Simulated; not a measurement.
# Lattice thermal conductivity of CaO at a boundary length of 30 nm, and the heating of a thin wire

## Problem

Calcium oxide in the rock-salt structure is an electrical insulator, so its heat is carried by phonons. In a thin wire or a fine-grained film, walls and grain boundaries stop phonons that would travel much farther in a large crystal. A designer who uses the bulk conductivity therefore underestimates the heating.

Consider a boundary length of 30 nm at 300 K. For the heating, take a round wire of that diameter with fully diffuse walls. Heat enters at one end and leaves at the other.

| quantity | symbol | value | unit | origin |
| --- | --- | --- | --- | --- |
| bulk conductivity at 300 K, population part, a third of the trace | $\kappa_0$ | 36.81 | W/(m K) | computed [1] |
| mean free path below which half of κ is carried | $\Lambda_{1/2}$ | 37.0 | nm | computed [1] |
| boundary length | $L$ | 30 | nm | setting of the run |
| length of a round wire of diameter L, heated at one end and cooled at the other | $\ell$ | 150 | nm | chosen condition |
| power | $P$ | 2 | µW | chosen condition |

[1] Computed: unnamed code, plane waves and PAW, LDA, three-phonon and isotope scattering, relaxation-time approximation, summed on a 23×23×23 mesh of wave vectors.

The bulk conductivity and the median path are computed in the local-density approximation (LDA), not measured. The starting structure came from the Crystallography Open Database and was relaxed in the LDA. The same calculation gives the share of heat carried by each range of mean free path, which is tabulated where part 3 uses it.

1. Derive the conductivity as a function of boundary length, and show that this length is the diameter for the wire described.
2. Estimate the conductivity by giving every phonon the median path.
3. Repeat the estimate with the spectrum of paths, and find the single path that would give the same result.
4. Find the temperature difference along the wire, and compare it with the value that the bulk conductivity would give.

## Solution

### From phonon lifetimes to a boundary length

Let a mode $\lambda$ have frequency $\omega_\lambda$, speed $v_\lambda$, lifetime $\tau_\lambda$ and equilibrium occupation $n^0_\lambda$. In a steady gradient along $x$, the relaxation-time Boltzmann equation gives

$$\delta n_\lambda=-\tau_\lambda v_{\lambda x}\frac{\partial n^0_\lambda}{\partial T}\frac{dT}{dx}.$$

The heat flux in a volume $V$ is $V^{-1}\sum_\lambda\hbar\omega_\lambda v_{\lambda x}\,\delta n_\lambda$. With $C_\lambda=(\hbar\omega_\lambda/V)\,\partial n^0_\lambda/\partial T$ and $\Lambda_\lambda=v_\lambda\tau_\lambda$, and since a cubic crystal conducts equally along all axes,

$$\kappa_0=\sum_\lambda C_\lambda v_{\lambda x}^2\tau_\lambda=\frac13\sum_\lambda C_\lambda v_\lambda\Lambda_\lambda .$$

Matthiessen's rule, the first further approximation, adds a boundary rate $v_\lambda/L$ to the internal rate:

$$\frac{1}{\tau'_\lambda}=\frac{1}{\tau_\lambda}+\frac{v_\lambda}{L},\qquad \Lambda'_\lambda=\frac{\Lambda_\lambda}{1+\Lambda_\lambda/L}.$$

Each mode's part of $\kappa_0$ is thus multiplied by $1/(1+\Lambda_\lambda/L)$. If $F(\Lambda)$ is the share of $\kappa_0$ carried by paths below $\Lambda$, then

$$\kappa(L)=\kappa_0\int\frac{dF(\Lambda)}{1+\Lambda/L}\simeq\kappa_0\sum_i\frac{\Delta F_i}{1+\Lambda_i/L}.$$

The second approximation is the replacement of all paths in an interval by one representative path $\Lambda_i$.

### The boundary length of a round wire

Suppose that only the walls scatter. A phonon travelling at angle $\theta$ to the axis last left the wall a distance $s=d/\sin\theta$ away, where $d$ is the distance in the cross-section. It carries the wall temperature of that place, which differs from the local one by $-s\cos\theta\,dT/dz$. The conductivity is therefore $Cv\langle s\cos^2\theta\rangle$, with $C$ the heat capacity per volume and the average taken over directions and over the cross-section.

The integral over $\theta$ is

$$\frac{1}{4\pi}\int_0^\pi \sin\theta\,\frac{\cos^2\theta}{\sin\theta}\,d\theta=\frac18 .$$

For a fixed direction in the cross-section, a chord at distance $y$ from the centre has length $c=2\sqrt{R^2-y^2}$, and integrating $d$ along it gives $c^2/2$. All directions are equivalent, so

$$\langle s\cos^2\theta\rangle=\frac18\,\frac{2\pi}{\pi R^2}\int_{-R}^{R}2(R^2-y^2)\,dy=\frac{2R}{3}.$$

Setting $Cv\,(2R/3)$ equal to $CvL/3$ gives $L=2R$, the diameter. This is Casimir's result.

### One path for all phonons

With the median path $\Lambda_{1/2}$,

$$\kappa_{\rm grey}=\frac{\kappa_0}{1+\Lambda_{1/2}/L}=\frac{36.81}{1+37.0/30}=16.5\ \mathrm{W/(m\,K)}.$$

### The spectrum of paths

The cumulative curve is cut into half decades, each represented by its geometric middle. The two open intervals are treated as if they were also half decades, starting at 1 nm and at 1000 nm.

Share of κ₀ carried by phonons in each half decade of mean free path (from the cumulative curve), and its suppression 1/(1 + Λ/L) at the geometric middle (computed: unnamed code, plane waves and PAW, LDA, three-phonon and isotope scattering, relaxation-time approximation, summed on a 23×23×23 mesh of wave vectors):

| from (nm) | to (nm) | share | Λ (nm) | 1/(1 + Λ/L) | product |
| --- | --- | --- | --- | --- | --- |
| 0 | 3.16 | 0.022 | 1.78 | 0.9440 | 0.0208 |
| 3.16 | 10.0 | 0.118 | 5.62 | 0.8422 | 0.0994 |
| 10.0 | 31.6 | 0.320 | 17.8 | 0.6276 | 0.2008 |
| 31.6 | 100 | 0.236 | 56.2 | 0.3480 | 0.0821 |
| 100 | 316 | 0.079 | 178 | 0.1442 | 0.0114 |
| 316 | 1000 | 0.079 | 562 | 0.0507 | 0.0040 |
| 1000 | end | 0.146 | 1780 | 0.0166 | 0.0024 |
| sum |  | 1.000 |  |  | 0.4209 |

The sum of the products gives

$$\kappa_{\rm spec}=36.81\times0.4209=15.5\ \mathrm{W/(m\,K)}.$$

The conductivity falls to about 42 % of its bulk value. Solving $1/(1+\Lambda_{\rm eff}/L)=0.4209$ for the equivalent single path gives

$$\Lambda_{\rm eff}=30\left(\frac{1}{0.4209}-1\right)=41.3\ \mathrm{nm}.$$

### Heating of the wire

The same power crosses every section, so Fourier's law integrates to $\Delta T=P\ell/(\kappa A)$, with $A=\pi L^2/4$:

$$\Delta T=\frac{(2\times10^{-6}\ \mathrm{W})(150\times10^{-9}\ \mathrm{m})}{15.5\ \mathrm{W/(m\,K)}\times\pi(30\times10^{-9}\ \mathrm{m})^2/4}=27.4\ \mathrm{K}.$$

The bulk conductivity would give a value smaller by the ratio $\kappa_{\rm spec}/\kappa_0$:

$$\Delta T_{\rm bulk}=27.4\times0.4209=11.5\ \mathrm{K}.$$

Using the bulk value thus misses 15.9 K of the temperature difference.

| step | symbol | value | unit |
| --- | --- | --- | --- |
| conductivity with the one path Λ½ | $\kappa_{\rm grey}$ | 16.5 | W/(m K) |
| conductivity from the spectrum | $\kappa_{\rm spec}$ | 15.5 | W/(m K) |
| single path that would give the same result at this size | $\Lambda_{\rm eff}$ | 41.3 | nm |
| temperature difference | $\Delta T$ | 27.4 | K |
| the same with the bulk conductivity | $\Delta T_{\rm bulk}$ | 11.5 | K |

### Comparison with the sum over modes

The reference is a fuller calculation that adds the boundary rate to every mode separately.

| quantity | by hand | reference | unit | hand value less reference |
| --- | --- | --- | --- | --- |
| conductivity, one path | 16.5 | 15.2 (a) | W/(m K) | +1.3 (+8.6 %) |
| conductivity, binned spectrum | 15.5 | 15.2 (a) | W/(m K) | +0.30 (+2.0 %) |

(a) Full calculation: unnamed code, plane waves and PAW, LDA, three-phonon and isotope scattering, relaxation-time approximation, summed on a 23×23×23 mesh of wave vectors, a boundary rate v/L added to every mode.

The binned estimate uses the same phonons and the same boundary rule, so its small excess measures only the coarseness of the intervals. The interval from 10.0 to 31.6 nm supplies nearly half of the sum. The finer computed curve shows that the heat within it lies toward the long end, so the geometric middle is too short a path and the product too large. This is the largest overestimate in the sum. In the next interval, from 31.6 to 100 nm, the heat lies toward the short end, and the opposite error there cancels much of it.

The one-path estimate is too high for a reason visible in the spectrum. Paths above 100 nm carry about 30 % of the bulk heat, but at this size they retain only about 2 % of $\kappa_0$. The median path suppresses them far too little. It also suppresses the short paths too much, which cancels most of the error but not all of it.

The balance changes with size:

The run's values at all its boundary lengths, 300 K (computed: unnamed code, plane waves and PAW, LDA, three-phonon and isotope scattering, relaxation-time approximation, summed on a 23×23×23 mesh of wave vectors):

| L (nm) | κ (W/(m K)) | one-path model |
| --- | --- | --- |
| 10 | 8.96 | 7.83 |
| 100 | 22.1 | 26.9 |
| 300 | 27.0 | 32.8 |
| 1000 | 31.0 | 35.5 |
| 10000 | 35.6 | 36.7 |
| 100000 | 36.7 | 36.8 |

At 10 nm the one-path model is too low, and from 100 nm upward it is too high. For very small $L$, the integral tends to $\kappa_0L\langle1/\Lambda\rangle$, which favours short paths. For $L$ beyond all the paths, it tends to $\kappa_0(1-\langle\Lambda\rangle/L)$, which favours long ones. The effective path therefore grows with $L$, and no single value describes CaO at all sizes.

### What the wire model leaves out

Matthiessen's rule interpolates between internal and wall scattering instead of solving for the phonon distribution across the wire. Partly specular walls would raise the conductivity; dopants would lower it, and contacts would add their own temperature drop. The wire is only five diameters long, so its ends also interrupt phonons travelling nearly along the axis, which makes the calculated heating somewhat low. Changes of the phonon spectrum by confinement are neglected. In a film, $L$ equals the grain size only if the grain boundaries scatter suitably.

### The limiting input

For the conductivity at a given $L$, the limiting input is the set of computed phonon lifetimes. The LDA usually makes an oxide lattice too compact and stiff, which tends to lengthen the paths, as does the omission of four-phonon scattering. The relaxation-time approximation acts the other way, because it counts momentum-conserving collisions as fully resistive.

If all paths are stretched by the same small fraction, each mode's contribution responds with the exponent $1/(1+\Lambda/L)$. Averaging this exponent with the products in the spectrum table as weights gives about 0.6, so near this size $\kappa$ varies as the 0.6 power of the lifetimes. A rough doubt of 20 % in the lifetimes becomes about 12 % in $\kappa$ and in $\Delta T$.

The exponent for $L$ is the remainder, about 0.4. At fixed power and wire length, the cross-section adds two more powers, so $\Delta T$ varies roughly as $L^{-2.4}$. For a real wire, an error of 10 % in the diameter therefore matters more than the doubt in the lifetimes.

Wall times in the study that this comes from, which may hold more runs than are used here (LDA, CaO, cutoff 420 eV), all on 4 threads of Arm Neoverse V1, shared host:

| run | atoms | k-mesh | q-mesh | third-order supercell | dense mesh | wall time |
| --- | --- | --- | --- | --- | --- | --- |
| cell relaxation | 2 | 8×8×8 | – | – | – | 2 s |
| cell relaxation | 2 | 9×9×9 | – | – | – | 0.68 s |
| finite-displacement phonons and thermal conductivity | 2 in the unit cell | 6×6×6 | 6×6×6 | 3×3×3 | 23×23×23 | 19 min |
